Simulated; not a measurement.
## Charge state +2 of Mg_i (4-fold void) in MgS (F-43m)

One charge state (+2) of a self-interstitial in MgS (F-43m), run in a cell of 54 host atoms with 1 Mg put in.

Program: an electronic-structure code. Level of theory: plane-wave PAW DFT, r2SCAN; relaxation and single points of a defect supercell at fixed charge in a uniform background. Results are calculated unless marked as measured.

### Step 1. Set-up

The cell holds 55 atoms: 28 Mg and 27 S. Cell: a = 12.014 Å, b = 12.014 Å, c = 12.014 Å, α = 60.0°, β = 60.0°, γ = 60.0°. It derives from MgS (space group F-43m). Nearest the centre at fractional (0.250, 0.250, 0.917): Mg55 at 0.00 Å, Mg25 at 2.45 Å, Mg7 at 2.45 Å, Mg19 at 2.45 Å, Mg29 at 2.45 Å, S8 at 2.83 Å, S20 at 2.83 Å, S30 at 2.83 Å. The cell carries charge +2.

Coordinates:

```xyz
55
Lattice="0.0000 8.4952 8.4952 8.4952 0.0000 8.4952 8.4952 8.4952 0.0000" Properties=species:S:1:pos:R:3 pbc="T T T"
Mg    0.0000    0.0000    0.0000
S     1.4159    1.4159    1.4159
Mg    2.8317    2.8317    0.0000
S     4.2476    4.2476    1.4159
Mg    5.6634    5.6634    0.0000
S     7.0793    7.0793    1.4159
Mg    2.8317    0.0000    2.8317
S     4.2476    1.4159    4.2476
Mg    5.6634    2.8317    2.8317
S     7.0793    4.2476    4.2476
Mg    8.4952    5.6634    2.8317
S     9.9110    7.0793    4.2476
Mg    5.6634    0.0000    5.6634
S     7.0793    1.4159    7.0793
Mg    8.4952    2.8317    5.6634
S     9.9110    4.2476    7.0793
Mg   11.3269    5.6634    5.6634
S    12.7427    7.0793    7.0793
Mg    0.0000    2.8317    2.8317
S     1.4159    4.2476    4.2476
Mg    2.8317    5.6634    2.8317
S     4.2476    7.0793    4.2476
Mg    5.6634    8.4952    2.8317
S     7.0793    9.9110    4.2476
Mg    2.8317    2.8317    5.6634
S     4.2476    4.2476    7.0793
Mg    5.6634    5.6634    5.6634
S     7.0793    7.0793    7.0793
Mg    8.4952    8.4952    5.6634
S     9.9110    9.9110    7.0793
Mg    5.6634    2.8317    8.4952
S     7.0793    4.2476    9.9110
Mg    8.4952    5.6634    8.4952
S     9.9110    7.0793    9.9110
Mg   11.3269    8.4952    8.4952
S    12.7427    9.9110    9.9110
Mg    0.0000    5.6634    5.6634
S     1.4159    7.0793    7.0793
Mg    2.8317    8.4952    5.6634
S     4.2476    9.9110    7.0793
Mg    5.6634   11.3269    5.6634
S     7.0793   12.7427    7.0793
Mg    2.8317    5.6634    8.4952
S     4.2476    7.0793    9.9110
Mg    5.6634    8.4952    8.4952
S     7.0793    9.9110    9.9110
Mg    8.4952   11.3269    8.4952
S     9.9110   12.7427    9.9110
Mg    5.6634    5.6634   11.3269
S     7.0793    7.0793   12.7427
Mg    8.4952    8.4952   11.3269
S     9.9110    9.9110   12.7427
Mg   11.3269   11.3269   11.3269
S    12.7427   12.7427   12.7427
Mg    9.9110    9.9110    4.2476
```

The host's dielectric constants go in as inputs: 4.14 for the electrons alone, 6.73 with the ions, computed on the host (DFPT, PBEsol, on the r2SCAN cell), and a cell off the functional's own equilibrium shifts the ionic part.

The cell's shortest repeat is 12.0 Å.

### Step 2. Relaxation, r2SCAN

Each atom starts 0.05 Å or so off its site in a random direction: a symmetric start keeps its symmetry, and would miss off-centre moves and Jahn–Teller distortions. Forces are taken at one point at (¼, ¼, ¼). The cell holds 2 electrons fewer than the neutral one, with a uniform background that keeps it neutral on the whole.

qp2.relax/input.yaml

```yaml
crystal:
  lattice:
    - [0.0, 2.83172021, 2.83172021]
    - [2.83172021, 0.0, 2.83172021]
    - [2.83172021, 2.83172021, 0.0]
  atoms:
    - { symbol: Mg, position: [0.0, 0.0, 0.0] }
    - { symbol: S, position: [0.25, 0.25, 0.25] }
  supercell: [3, 3, 3]
  defects: [{ interstitial: { symbol: Mg, position: [0.25, 0.25, 0.916667] } }]
total_charge: 2
basis:
  ecutwfc: 500
  xc_grid: 2
hamiltonian:
  xc: r2scan
  pseudopotentials: { kind: paw, paw: { folder: soft_1 } }
kpoints:
  mp_grid: { grid: [1, 1, 1], shift: [0.25, 0.25, 0.25] }
scf:
  occupations: { method: fixed }
  max_iter: 100
output:
  forces: true
  charged_corrections: { epsilon: 4.14, static_epsilon: 6.73 }
relax:
  f_tol: 0.02
  max_steps: 80
  random_displacement: { amplitude: 0.05, seed: 6066 }
checkpoint:
  write: "../qp2.relax.run"
  compress: false
  write_wavefunctions: true
  write_every: 100000
```

Launch:

```
$ dft run input.yaml --threads 4 --pin off --max-ram 15073MiB --backend cpu --events-out ev --progress --plain --runs-dir out
```

Numbers of over 12 decimals in the logs are rounded to 6 here.

What it wrote:

```text
[... repeated set-up lines and file paths are left out, and long positions are rounded to six places ...]
Engine: dft, aarch64-unknown-linux-gnu
Pseudopotentials: kind: paw
Pseudopotential: Mg, paw, valence charge 10, recommended cutoff 500 eV (meta_gga), soft_1/Mg.paw
Pseudopotential: S, paw, valence charge 6, recommended cutoff 500 eV (meta_gga), soft_1/S.paw
Functional definition: r2SCAN
  parameter k0 = 0.174
  parameter k1 = 0.065
  parameter a1 = 4.9479
  exchange = r2scan_x(k0 = k0, k1 = k1, a1 = a1)
  correlation = r2scan_c
Crystal: 55 atoms, lattice volume = 1226.153 Å³
Basis set: ecut = 500 eV, 30923 PW (Γ), exchange–correlation on 180×180×180 points (8 copies of the dense FFT grid, shifted against one another)
Bands: 275, of which v1, the nominal top of the filled ones, is band 220 counted from 1 (219 counted from 0)
Symmetry: 1 space group operations
k-points: 1
Non-local potential: Mg, projectors of the file, l = 0: 3, l = 1: 2, l = 2: 1
Non-local potential: S, projectors of the file, l = 0: 2, l = 1: 2, l = 2: 1
PAW form: soft (Blöchl's): semilocal exchange-correlation on the pseudo side does not see the compensation charge
PAW frozen core: Mg, regenerated for the run's functional (the file was generated under x = pbe(κ = 0.804, μ = 0.219515), c = pbe(β = 0.066725))
PAW frozen core: S, regenerated for the run's functional (the file was generated under x = pbe(κ = 0.804, μ = 0.219515), c = pbe(β = 0.066725))
PAW one-centre angular grid: Mg, 302 points (default); XC on 224 Gauss nodes
PAW one-centre angular grid: S, 302 points (default); XC on 160 Gauss nodes
Initial density: superposition of atomic densities (chi_scale 0.1, normalization cell, long waves kept (reshape's long-wave potential 0.18 eV rms))
Initial wavefunctions: pseudopotential atomic-orbital guess
Functional: x = r2scan, c = r2scan; τ floored in thin density (d = 2e-4 eV/Å³)
SCF iter   1: F=—  HF=-78489.001641 eV  |F-HF|=—  |Δ(HF+E_count)|=         —  Δρ=4.70e-2  dr2=2.25e1  dr2_τ=3.81e-1  ethr=3.10e-3  ⟨swp⟩=6.0  Hψ=802  notcnv=0  defer=50
preconditioner: auto → Resta (q_TF=auto, 2.300 Å⁻¹)  ε∞=3.1  [insulator: Δε(μ)=2.473 eV  Ē_g=10.655 eV  n_scr=258 (ndim 8)  ℏωp=15.6 eV  f_vac=0.000  ε∞_Penn≈3.1]
SCF iter   2: F=—  HF=-78488.191133 eV  |F-HF|=—  |Δ(HF+E_count)|=   8.11e-1  Δρ=2.33e-2  dr2=6.53e0  dr2_τ=1.18e-1  ethr=3.10e-3  ⟨swp⟩=3.0  Hψ=492  notcnv=0  defer=53
SCF iter   3: F=—  HF=-78490.108470 eV  |F-HF|=—  |Δ(HF+E_count)|=    1.92e0  Δρ=4.42e-3  dr2=3.20e-1  dr2_τ=5.64e-3  ethr=1.48e-3  ⟨swp⟩=4.0  Hψ=423  notcnv=0  defer=53
SCF iter   4: F=—  HF=-78490.232977 eV  |F-HF|=—  |Δ(HF+E_count)|=   1.25e-1  Δρ=9.46e-4  dr2=1.05e-2  dr2_τ=2.14e-4  ethr=7.27e-5  ⟨swp⟩=3.0  Hψ=310  notcnv=0  defer=53
SCF iter   5: F=—  HF=-78490.239973 eV  |F-HF|=—  |Δ(HF+E_count)|=   7.00e-3  Δρ=1.92e-4  dr2=4.08e-4  dr2_τ=4.24e-5  ethr=2.38e-6  ⟨swp⟩=2.0  Hψ=488  notcnv=0  defer=53
SCF iter   6: F=—  HF=-78490.240635 eV  |F-HF|=—  |Δ(HF+E_count)|=   6.62e-4  Δρ=4.51e-5  dr2=2.35e-5  dr2_τ=1.89e-6  ethr=9.26e-8  ⟨swp⟩=2.0  Hψ=445  notcnv=0  defer=53
SCF iter   7: F=-78490.240651 eV  HF=-78490.240650 eV  |F-HF|=3.58e-7  |Δ(HF+E_count)|=   1.58e-5  Δρ=9.07e-6  dr2=1.39e-6  dr2_τ=8.92e-8  ethr=2.27e-9  ⟨swp⟩=5.0  Hψ=856  notcnv=0
SCF 1 converged in 7 iterations: F = -78490.240651 eV  dr2 = 1.39e-6
  greatest PAW one-centre occupation: 1.000 electrons in one spin orbital (limit 2), on the Mg atom at site 18 (counted from 0), in its partial waves of l = 0
relax step   1: F+E_penalty+E_count = -78490.24065068 eV  Δ(F+E_penalty+E_count) = +0.000e0 eV  max|allowed force component| = 2.454e0 eV/Å  Δτ_max = 0.0000 Å  (7 SCF iters, dr2 threshold 1.00e-5 eV, accepted)
[... the SCF cycles and remarks between the steps are left out from here to the last step ...]
relax step   2: F+E_penalty+E_count = -78493.25822373 eV  Δ(F+E_penalty+E_count) = -3.018e0 eV  max|allowed force component| = 8.773e-1 eV/Å  Δτ_max = 0.1991 Å  (6 SCF iters, dr2 threshold 1.00e-4 eV, accepted)
relax step   3: F+E_penalty+E_count = -78493.82488881 eV  Δ(F+E_penalty+E_count) = -5.667e-1 eV  max|allowed force component| = 1.723e-1 eV/Å  Δτ_max = 0.1445 Å  (6 SCF iters, dr2 threshold 4.81e-5 eV, accepted)
relax step   4: F+E_penalty+E_count = -78493.84122782 eV  Δ(F+E_penalty+E_count) = -1.634e-2 eV  max|allowed force component| = 2.368e-2 eV/Å  Δτ_max = 0.0297 Å  (5 SCF iters, dr2 threshold 1.86e-6 eV, accepted)
SCF iter   1: F=—  HF=-78493.840494 eV  |F-HF|=—  |Δ(HF+E_count)|=         —  Δρ=2.78e-4  dr2=5.83e-4  dr2_τ=1.60e-3  ethr=1.65e-6  ⟨swp⟩=5.0  Hψ=573  notcnv=0  defer=53
SCF iter   2: F=—  HF=-78493.840995 eV  |F-HF|=—  |Δ(HF+E_count)|=   5.01e-4  Δρ=1.56e-4  dr2=1.59e-4  dr2_τ=1.01e-5  ethr=1.32e-7  ⟨swp⟩=2.0  Hψ=516  notcnv=0  defer=53
SCF iter   3: F=—  HF=-78493.841060 eV  |F-HF|=—  |Δ(HF+E_count)|=   6.50e-5  Δρ=1.80e-5  dr2=2.89e-6  dr2_τ=2.86e-7  ethr=3.61e-8  ⟨swp⟩=2.0  Hψ=431  notcnv=0  defer=53
SCF iter   4: F=—  HF=-78493.841634 eV  |F-HF|=—  |Δ(HF+E_count)|=   5.74e-4  Δρ=6.26e-6  dr2=3.69e-7  dr2_τ=1.17e-8  ethr=6.57e-10  ⟨swp⟩=2.0  Hψ=444  notcnv=0  defer=51
SCF iter   5: F=-78493.841634 eV  HF=-78493.841634 eV  |F-HF|=9.58e-9  |Δ(HF+E_count)|=   4.54e-7  Δρ=1.16e-6  dr2=1.84e-8  dr2_τ=1.72e-9  ethr=2.27e-11  ⟨swp⟩=5.0  Hψ=928  notcnv=0
SCF 5 converged in 5 iterations: F = -78493.841634 eV  dr2 = 1.84e-8
relax step   5: F+E_penalty+E_count = -78493.84163398 eV  Δ(F+E_penalty+E_count) = -4.062e-4 eV  max|allowed force component| = 6.505e-3 eV/Å  Δτ_max = 0.0055 Å  (5 SCF iters, accepted)
NSCF: frozen V_eff on 1 k-points
the band table was solved once a step of the walk had ended and its energy, with any forces and stress, was formed, with the checks that follow a solve (1347 applications of the Hamiltonian). They found nothing against the state; [...]
iter 1 solved again at ethr=4.23e-12 eV; its pass at ethr=3.10e-3 eV (dr2=1.86e-8 eV) is discarded
SCF iter   1: F=—  HF=-78493.841634 eV  |F-HF|=—  |Δ(HF+E_count)|=         —  Δρ=1.16e-6  dr2=1.84e-8  dr2_τ=1.71e-9  ethr=4.23e-12  ⟨swp⟩=1.0  Hψ=766  notcnv=0
SCF iter   2: F=-78493.841634 eV  HF=-78493.841634 eV  |F-HF|=5.34e-9  |Δ(HF+E_count)|=   7.04e-9  Δρ=6.77e-7  dr2=6.66e-9  dr2_τ=9.24e-11  ethr=4.17e-12  ⟨swp⟩=3.0  Hψ=607  notcnv=0
SCF 6 converged in 2 iterations: F = -78493.841634 eV  dr2 = 6.66e-9
NSCF: frozen V_eff on 1 k-points
the band table was solved once a step of the walk had ended and its energy, with any forces and stress, was formed, with the checks that follow a solve (905 applications of the Hamiltonian). They found nothing against the state; [...]
SCF converged after 2 iterations
Free energy (F): -78493.841634 eV
Harris-Foulkes:  -78493.841634 eV  (|F-HF|=5.34e-9)
Internal energy: -78493.841634 eV  (E = F + TS)
E sigma→0 (E₀):  -78493.841634 eV
Fermi energy:    3.039659 eV
--- Per-component energies (eV) ---
  E_band       = -10790.853455
  E_kinetic    = 4829.093308
  E_local      = -55374.924024  (includes V_loc(G=0)·N_el)
  E_nonlocal   = 6383.423442
  E_hartree    = 19278.541216
  E_xc         = -2983.326215
  E_vxc        = -3432.989918  (∫ρ·V_xc dr)
  E_paw        = -25198.965816  (= ΣΔE_a)
  E_vpaw       = -1931.820955  (= ΣTr[D̂ρ^β])
  E_aug_tail   = -0.000576  (compensation charges beyond the density's cutoff)
  E_vtau       = 179.282639  (kinetic-family band-sum trace: ∫τ·v_τ [+ j·A + Jᵃ·Aᵃ] dr)
  E_ewald      = -25423.985440
  E_core_change = -3.697527  (= ΣΔE_core)
  E_smearing   = -0.000000  (= −TS)
  E_closure    = -0.000000  (closes the sum)
  E_deformation_potential = 21.285866  (in the stress; not in F)
  Σ components = -78493.841634   (vs F -78493.841634, Δ=0.00e0)
--- Forces (eV/Å), atoms counted from 1 ---
  atom   1  Mg     0.00001129     0.00144203     0.00028695
  atom   2  S     -0.00168287     0.00074917    -0.00202530
  [... 4 atoms left out ...]
  atom   7  Mg    -0.00041026     0.00084560     0.00065129
  atom   8  S      0.00082694     0.00061732     0.00112217
  [... 3 atoms left out ...]
  atom  12  S     -0.00152315    -0.00383134     0.00037532
  [... 6 atoms left out ...]
  atom  19  Mg    -0.00127256     0.00356035    -0.00003454
  atom  20  S     -0.00020069    -0.00280474    -0.00018109
  [... 4 atoms left out ...]
  atom  25  Mg     0.00011789     0.00144371     0.00039971
  [... 3 atoms left out ...]
  atom  29  Mg    -0.00203556     0.00126523     0.00107039
  atom  30  S      0.00041722    -0.00021496     0.00032486
  [... 24 atoms left out ...]
  atom  55  Mg    -0.00268469     0.00103206    -0.00024920
  max |Σ_I F_I| component: 1.05e-2 eV/Å
--- Charged-cell corrections in eV (Makov–Payne, q = +2.000 e, ε = 6.730) ---
  F (periodic)     = -78493.841634  (uncorrected; the corrections below are reported, never added to it)
  E_corr1          = +1.154759  (monopole, q²α_M/2εL)
  F Makov-Payne    = -78492.686875  (F + E_corr1; no measured alignment; for a localised charge, not one spread in a band: unchecked)
  no potential alignment in this run, which stands beside a crystal: run the host's input off dft write-host-input, and read the two finished runs by dft place-levels (neither reads a slab, a wire or a sheet, whose cell leaves a vacuum)
--- Band table (eV) ---
  k-point 0: bands = ["-74.8621", "-73.9252", "-73.9187", "-73.9148", [... 267 left out ...] "11.2209", "11.2210", "11.3431", "11.3437"]
--- Relaxed structure (5 steps of the walk, 5 accepted, 0 SCFs on fresh bases) ---
  F+E_penalty+E_count = -78493.84163398 eV   max|allowed force component| = 6.505e-3 eV/Å
  atoms:
    - { symbol: Mg, position: [0.000387, 0.000745, -0.002615] }
    - { symbol: S, position: [0.092768, 0.093030, 0.073624] }
    [... 4 atoms left out ...]
    - { symbol: Mg, position: [-0.031861, 0.344238, 0.010098] }
    - { symbol: S, position: [0.092815, 0.407827, 0.073626] }
    [... 3 atoms left out ...]
    - { symbol: S, position: [0.092723, 0.407831, 0.758935] }
    [... 6 atoms left out ...]
    - { symbol: Mg, position: [0.343971, -0.031757, 0.010085] }
    - { symbol: S, position: [0.407574, 0.093017, 0.073618] }
    [... 4 atoms left out ...]
    - { symbol: Mg, position: [0.344416, 0.344673, 0.010499] }
    [... 3 atoms left out ...]
    - { symbol: Mg, position: [0.343866, 0.344268, 0.634304] }
    - { symbol: S, position: [0.407520, 0.407821, 0.758917] }
    [... 24 atoms left out ...]
    - { symbol: Mg, position: [0.250296, 0.250496, 0.916504] }
```

Run time: 2.3 min. Hardware: 4 threads of Arm Neoverse V1, shared host; peak memory 2.9 GiB; 8.9 min of CPU time.

Step by step:

```tsv
step	energy less that of the first step (eV)	largest force component (eV/Å)
1	0.0000	2.4544
2	-3.0176	0.8773
3	-3.5842	0.1723
4	-3.6006	0.0237
5	-3.6010	0.0065
```

The atoms that moved most (Å, from the sites as typed, ahead of the random displacement, the mean shift of all atoms taken out):

```tsv
atom	dx	dy	dz	length
Mg25	0.186	0.186	0.186	0.322
Mg19	-0.184	0.179	-0.184	0.316
Mg7	0.179	-0.182	-0.183	0.314
Mg29	-0.182	-0.183	0.178	0.313
S26	0.102	0.101	0.101	0.176
S32	-0.096	0.096	-0.096	0.166
S44	0.094	-0.094	-0.095	0.163
S28	-0.094	-0.094	0.094	0.162
```

The largest force component ends at 0.0065 eV/Å, within the tolerance of 0.02 eV/Å. The energy fell by 3.60 eV, counted from the randomly displaced start.

Neighbours of Mg55 at the end:

```tsv
atom	distance (Å)
S20	2.671
S8	2.671
S30	2.672
S2	2.676
S24	2.677
S12	2.677
Mg7	2.768
Mg29	2.768
Mg19	2.769
Mg25	2.769
```

(Continued in part 2 of 2.)

[Logs are printed without paths, hosts, clocks, repeated set-up lines and the standing remarks that a program may print on its own settings, such as how far it seeks lower states.]

[Hosts, paths, dates, database ids (printed as entryN), source tags and the programs' standing remarks are cut or masked in the printed files.]

[A defect's name tells the site on which it was built; relaxed atoms can leave that site.]

[For some hosts the program warned that the k-mesh of the response run may be too coarse for force constants and the static dielectric constant; such warnings are not shown here.]
